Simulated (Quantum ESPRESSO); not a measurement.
# CsPbCl3 (Pm-3m): functionals and potentials for phonons, part 3 of 5

Aim: how far do the phonons of CsPbCl3 (Pm-3m) hang on the functional and the potentials?

Quantum ESPRESSO 7.5; DFT LDA, scalar-relativistic, plane waves, PseudoDojo norm-conserving pseudopotentials.

So far. Step 6 (Modes with the sum rule): The rule moves no optical mode by more than 0.1 cm⁻¹. Step 7 (The LO-TO splitting (1 0 0)): The field moves 3 modes; the highest of them now lies at 253 cm⁻¹, where the highest that moved away lay at 161.

In doubt: a PseudoDojo file used here is known to give poor structures and forces, so the values of those runs are not to be relied on.

## (8) Relaxation, PBE, PseudoDojo NC

Each level has its own equilibrium cell, and frequencies belong to that cell.

The potential files change with the level, under the same file names as before.

This step: DFT PBE, scalar-relativistic, plane waves, PseudoDojo norm-conserving pseudopotentials (Quantum ESPRESSO 7.5).

relax.in

```
&control
   calculation = 'vc-relax'
   prefix = 'x'
   outdir = './tmp'
   pseudo_dir = './pseudo'
   tprnfor = .true.
   tstress = .true.
   forc_conv_thr = 2.0d-05
   etot_conv_thr = 1.0d-07
   nstep = 40
/
&system
   ibrav = 1
   celldm(1) = 10.44838797
   nat = 5
   ntyp = 3
   ecutwfc = 74
   occupations = 'fixed'
   nbnd = 24
/
&electrons
   conv_thr = 1.0d-11
   mixing_beta = 0.7
   electron_maxstep = 100
/
&ions
/
&cell
   press_conv_thr = 0.2
/
ATOMIC_SPECIES
 Cs    132.9055  Cs.upf
 Pb    207.2000  Pb.upf
 Cl     35.4500  Cl.upf
ATOMIC_POSITIONS crystal
 Cs     0.000000000   0.000000000   0.000000000
 Pb     0.500000000   0.500000000   0.500000000
 Cl     0.500000000   0.500000000   0.000000000
 Cl     0.000000000   0.500000000   0.500000000
 Cl     0.500000000   0.000000000   0.500000000
K_POINTS automatic
 4 4 4 0 0 0
```

Command:

```sh
OMP_NUM_THREADS=1 mpirun -n 4 pw.x -nk 4 -in relax.in > relax.out
```

Output:

```text
[banners, grids, parts of the stress and lines that vanish by symmetry left out]
[banner, memory and clock lines left out]
Program PWSCF v.7.5

[...]
kinetic-energy cutoff     =      74.0000  Ry
     charge density cutoff     =     296.0000  Ry
     scf convergence threshold =      1.0E-11
[...]
energy convergence thresh.=      1.0E-07
     force convergence thresh. =      2.0E-05
     press convergence thresh. =      2.0E-01
     Exchange-correlation= PBE
                           (   1   4   3   4   0   0   0)
[...]
48 Sym. Ops., with inversion, found
[...]
number of k points=    10
[...]
End of self-consistent calculation
[...]
highest occupied, lowest unoccupied level (ev):     4.8420    6.5820
!    total energy              =    -286.45885290 Ry
[...]
convergence has been achieved in  11 iterations
[...]
48 Sym. Ops., with inversion, found
[...]
number of k points=    10
[...]
c_bands:  1 eigenvalues not converged
     c_bands:  1 eigenvalues not converged
     c_bands:  1 eigenvalues not converged
[...]
End of self-consistent calculation
[...]
highest occupied, lowest unoccupied level (ev):     3.1418    5.3637
!    total energy              =    -286.47232705 Ry
[...]
convergence has been achieved in  12 iterations
[...]
atom    1 type  1   force =     0.00000000    0.00000000    0.00000000
     atom    2 type  2   force =     0.00000000    0.00000000    0.00000000
     atom    3 type  3   force =     0.00000000    0.00000000    0.00000000
     atom    4 type  3   force =     0.00000000    0.00000000    0.00000000
     atom    5 type  3   force =     0.00000000    0.00000000    0.00000000
     Total force =     0.000000     Total SCF correction =     0.000000
[...]
total   stress  (Ry/bohr**3)                   (kbar)     P=       -0.00
[...]
XML data file, charge density, pseudopotentials, collected wavefunctions
```

The job ended after 7 min (4 MPI ranks of Intel Xeon at 2.50GHz (Skylake/Cascade Lake), shared host).

Relaxation path:

```csv
step,energy less that of the first step (eV),largest force (eV/Å),pressure (GPa),volume (Å³)
1,0.0000,0.0000,3.23,169.03
2,-0.0513,0.0000,2.66,171.82
3,-0.0972,0.0000,2.07,174.94
4,-0.1466,0.0000,1.29,179.68
5,-0.1812,0.0000,0.28,186.94
6,-0.1832,0.0000,0.02,189.05
7,-0.1832,0.0000,0.00,189.26
8,-0.1832,0.0000,0.00,189.26
9,-0.1833,0.0000,0.00,189.26
```

```csv
"conventional cell, symmetrised",before,after,change
a (Å),5.529,5.741,+3.8 %
b (Å),5.529,5.741,+3.8 %
c (Å),5.529,5.741,+3.8 %
volume (Å³/atom),33.81,37.85,+12.0 %
```

Final coordinates:

```
CELL_PARAMETERS angstrom
5.74141 0.00000 0.00000
0.00000 5.74141 0.00000
0.00000 0.00000 5.74141
ATOMIC_POSITIONS crystal
Cs 0.00000 0.00000 0.00000
Pb 0.50000 0.50000 0.50000
Cl 0.50000 0.50000 0.00000
Cl 0.00000 0.50000 0.50000
Cl 0.50000 0.00000 0.50000
```

Read from the output:

| Item | Value |
| --- | --- |
| volume per atom | 37.85 Å³ |
| pressure | 0 GPa |
| gap on the k-mesh | 2.222 eV |

The volume changes by +12.0 % from the cell with which this run began.

## (9) Self-consistent run for the response, PBE, PseudoDojo NC

scf.in

```
&control
   calculation = 'scf'
   prefix = 'x'
   outdir = './tmp'
   pseudo_dir = './pseudo'
   tprnfor = .true.
   tstress = .true.
/
&system
   ibrav = 1
   celldm(1) = 10.84968748
   nat = 5
   ntyp = 3
   ecutwfc = 62.0
   occupations = 'fixed'
   nbnd = 24
/
&electrons
   conv_thr = 1.0d-12
   mixing_beta = 0.7
   electron_maxstep = 100
/
ATOMIC_SPECIES
 Cs    132.9055  Cs.upf
 Pb    207.2000  Pb.upf
 Cl     35.4500  Cl.upf
ATOMIC_POSITIONS crystal
 Cs     0.000000000   0.000000000   0.000000000
 Pb     0.500000000   0.500000000   0.500000000
 Cl     0.500000000   0.500000000   0.000000000
 Cl     0.000000000   0.500000000   0.500000000
 Cl     0.500000000   0.000000000   0.500000000
K_POINTS automatic
 4 4 4 0 0 0
```

Command:

```sh
OMP_NUM_THREADS=1 mpirun -n 4 pw.x -nk 4 -in scf.in > scf.out
```

Output:

```text
[banners, grids, parts of the stress and lines that vanish by symmetry left out]
[banner, memory and clock lines left out]
Program PWSCF v.7.5

[...]
kinetic-energy cutoff     =      62.0000  Ry
     charge density cutoff     =     248.0000  Ry
     scf convergence threshold =      1.0E-12
[...]
Exchange-correlation= PBE
                           (   1   4   3   4   0   0   0)
[...]
48 Sym. Ops., with inversion, found
[...]
number of k points=    10
[...]
End of self-consistent calculation
[...]
highest occupied, lowest unoccupied level (ev):     3.1419    5.3637
!    total energy              =    -286.47228427 Ry
[...]
convergence has been achieved in  11 iterations
[...]
atom    1 type  1   force =     0.00000000    0.00000000    0.00000000
     atom    2 type  2   force =     0.00000000    0.00000000    0.00000000
     atom    3 type  3   force =     0.00000000    0.00000000    0.00000000
     atom    4 type  3   force =     0.00000000    0.00000000    0.00000000
     atom    5 type  3   force =     0.00000000    0.00000000    0.00000000
     Total force =     0.000000     Total SCF correction =     0.000000
[...]
total   stress  (Ry/bohr**3)                   (kbar)     P=       -0.05
[...]
XML data file, charge density, pseudopotentials, collected wavefunctions
```

It took 62 s on 4 MPI ranks.

This step gave:

```yaml
pressure: -0.005 GPa
```

## (10) Zone-centre response, PBE, PseudoDojo NC

It starts from a fresh copy of the ground state of step 9.

ph.in

```
phonons
&inputph
   prefix = 'x'
   outdir = './tmp'
   fildyn = 'g.dyn'
   tr2_ph = 1.0d-18
   epsil = .true.
/
0.000000000000 0.000000000000 0.000000000000
```

Command:

```sh
OMP_NUM_THREADS=1 mpirun -n 4 ph.x -nk 4 -in ph.in > ph.out
```

Output:

```text
[banners, grids, parts of the stress and lines that vanish by symmetry left out]
[banner, memory and clock lines left out]
Program PHONON v.7.5

[...]
Exchange-correlation= PBE
                           (   1   4   3   4   0   0   0)
[...]
kinetic-energy cut-off    =      62.0000  Ry
     charge density cut-off    =     248.0000  Ry
     convergence threshold     =      1.0E-18
[...]
Exchange-correlation= PBE
                           (   1   4   3   4   0   0   0)
[...]
q = (   0.0000000   0.0000000   0.0000000 )
     49 Sym.Ops. (with q -> -q+G )
     G cutoff =  739.4799  (  84247 G-vectors)     FFT grid: ( 60, 60, 60)
     number of k points=    10
[...]
Mode symmetry, O_h (m-3m)  point group:
[...]
Dielectric constant
[...]
End of electric fields calculation
          Dielectric constant in cartesian axis
          (       4.110634386       0.000000000       0.000000000 )
[...]
freq (    2) =      -0.419653 [THz] =     -13.998105 [cm-1]
     freq (    3) =      -0.419653 [THz] =     -13.998105 [cm-1]
     freq (    4) =       0.058451 [THz] =       1.949710 [cm-1]
     freq (    5) =       0.058451 [THz] =       1.949710 [cm-1]
     freq (    6) =       0.058451 [THz] =       1.949710 [cm-1]
     freq (    7) =       0.724294 [THz] =      24.159841 [cm-1]
     freq (    8) =       0.724294 [THz] =      24.159841 [cm-1]
     freq (    9) =       0.724294 [THz] =      24.159841 [cm-1]
     freq (   10) =       1.578226 [THz] =      52.643958 [cm-1]
     freq (   11) =       1.578226 [THz] =      52.643958 [cm-1]
     freq (   12) =       1.578226 [THz] =      52.643958 [cm-1]
     freq (   13) =       3.337007 [THz] =     111.310565 [cm-1]
     freq (   14) =       3.337007 [THz] =     111.310565 [cm-1]
     freq (   15) =       3.337007 [THz] =     111.310565 [cm-1]
[...]
Mode symmetry, O_h (m-3m)  point group:
     freq (   1-   3) =        -14.0  [cm-1]   --> T_1u G_15  G_4- I
     freq (   4-   6) =          1.9  [cm-1]   --> T_1u G_15  G_4- I
     freq (   7-   9) =         24.2  [cm-1]   --> T_2u G_25  G_5-
     freq (  10-  12) =         52.6  [cm-1]   --> T_1u G_15  G_4- I
     freq (  13-  15) =        111.3  [cm-1]   --> T_1u G_15  G_4- I
```

Wall time 37 min (4 MPI ranks); 2.5 h of CPU time.

Read from the output:

| Quantity | Value |
| --- | --- |
| miss of the charge sum rule | 0.3628 e |
| largest acoustic frequency at the zone centre before the sum rule | 1.95 cm⁻¹ |
| highest optical zone-centre mode (no LO-TO term) | 111.3 cm⁻¹ |
| lowest optical zone-centre mode | -14 cm⁻¹ |
| mean high-frequency dielectric constant | 4.111 |
| largest Born charge in size (third of the trace) | 3.855 e |

Born charge (rows field, columns displacement), before the sum rule (e), principal values of the symmetric part by kind of site:

```csv
atom,atoms with these values,low,middle,high,mean
Cs1,1,1.30,1.30,1.30,1.30
Pb2,1,3.86,3.86,3.86,3.86
Cl3,3,-4.13,-0.69,-0.69,-1.84
```

In full for Cl3:

```
-0.69  0.00  0.00
 0.00 -0.69  0.00
 0.00  0.00 -4.13
```

The acoustic modes at Γ come out as far as 1.9 cm⁻¹ from zero, where they should vanish, a small numerical error; the Born charges miss their sum rule by 0.36 e, too much: mesh or cutoff is short for the field response. The lowest optical mode is imaginary, 14i cm⁻¹, an instability at this level and on this k mesh.

## (11) Modes with the sum rule, PBE, PseudoDojo NC

dynmat.in

```
&input
   fildyn = 'g.dyn'
   asr = 'simple'
   fileig = 'dynmat.eig'
   lperm = .true.
/
```

Command:

```sh
dynmat.x -in dynmat.in > dynmat.out
```

Output:

```text
[banners, grids, parts of the stress and lines that vanish by symmetry left out]
[banner, memory and clock lines left out]
Program DYNMAT v.7.5

     Reading Dynamical Matrix from file g.dyn
     ...Force constants read
     ...epsilon and Z* read
     A direction for q was not specified:TO-LO splitting will be absent

     Polarizability (A^3 units)
     multiply by 0.490947 for Clausius-Mossotti correction
        46.848338    0.000000    0.000000
         0.000000   46.848338    0.000000
[...]
IR activities are in (D/A)^2/amu units

# mode   [cm-1]    [THz]      IR
    1    -14.20   -0.4257    0.8750
    2    -14.20   -0.4257    0.8750
[...]
14    111.30    3.3368   11.6808
   15    111.30    3.3368   11.6808

Electronic dielectric permittivity tensor (relative, adimensional)
[...]
... with zone-center polar mode contributions
[...]
0.000000   17.666644   -0.000000
        -0.000000   -0.000000   17.666644

[end of the log left out, with the tail of the file of modes that dynmat.x writes under the same name]
```

Elapsed: 0.72 s, on 1 thread.

Numbers from this step:

- lowest optical zone-centre mode: -14.2 cm⁻¹

Unit eigenvectors of the mass-weighted matrix after the sum rule; no LO-TO term. Modes at Γ, with each element's share of the kinetic energy (negative means imaginary):

```csv
mode,frequency (cm⁻¹),Cs %,Pb %,Cl %
1,-14.2,61,6,33
2,-14.2,61,6,33
3,-14.2,61,6,33
4,0.0,30,46,24
5,0.0,30,46,24
6,0.0,30,46,24
7,23.9,0,0,100
8,23.9,0,0,100
9,23.9,0,0,100
10,52.6,9,39,52
11,52.6,9,39,52
12,52.6,9,39,52
13,111.3,0,9,91
14,111.3,0,9,91
15,111.3,0,9,91
```

Displacements in mode 1 (-14.2 cm⁻¹), the largest set to 1:
```
Cs1  0.07  0.00  1.00
Pb2 -0.02  0.00 -0.25
Cl3 -0.07  0.00 -0.31
Cl4 -0.02  0.00 -0.98
Cl5 -0.07  0.00 -0.98
```

Displacements in mode 14 (111.3 cm⁻¹), the largest set to 1:
```
Cs1  0.00  0.00 -0.02
Pb2  0.00  0.00 -0.13
Cl3  0.00  0.00  1.00
Cl4  0.00  0.00 -0.09
Cl5  0.00  0.00 -0.09
```

With PBE and PseudoDojo NC the highest optical mode lies at 111 cm⁻¹, -30.7 % from the first level, in a cell 12.0 % larger.

(Continued in part 4 of 5.)

[Host names and launcher messages were left out of these logs when they were recorded.]

[Logs are printed without paths, hosts, clocks, repeated set-up lines and the standing remarks that a program may print on its own settings, such as how far it seeks lower states.]

[Hosts, paths, dates, database ids (printed as entryN), source tags and the programs' standing remarks are cut or masked in the printed files.]
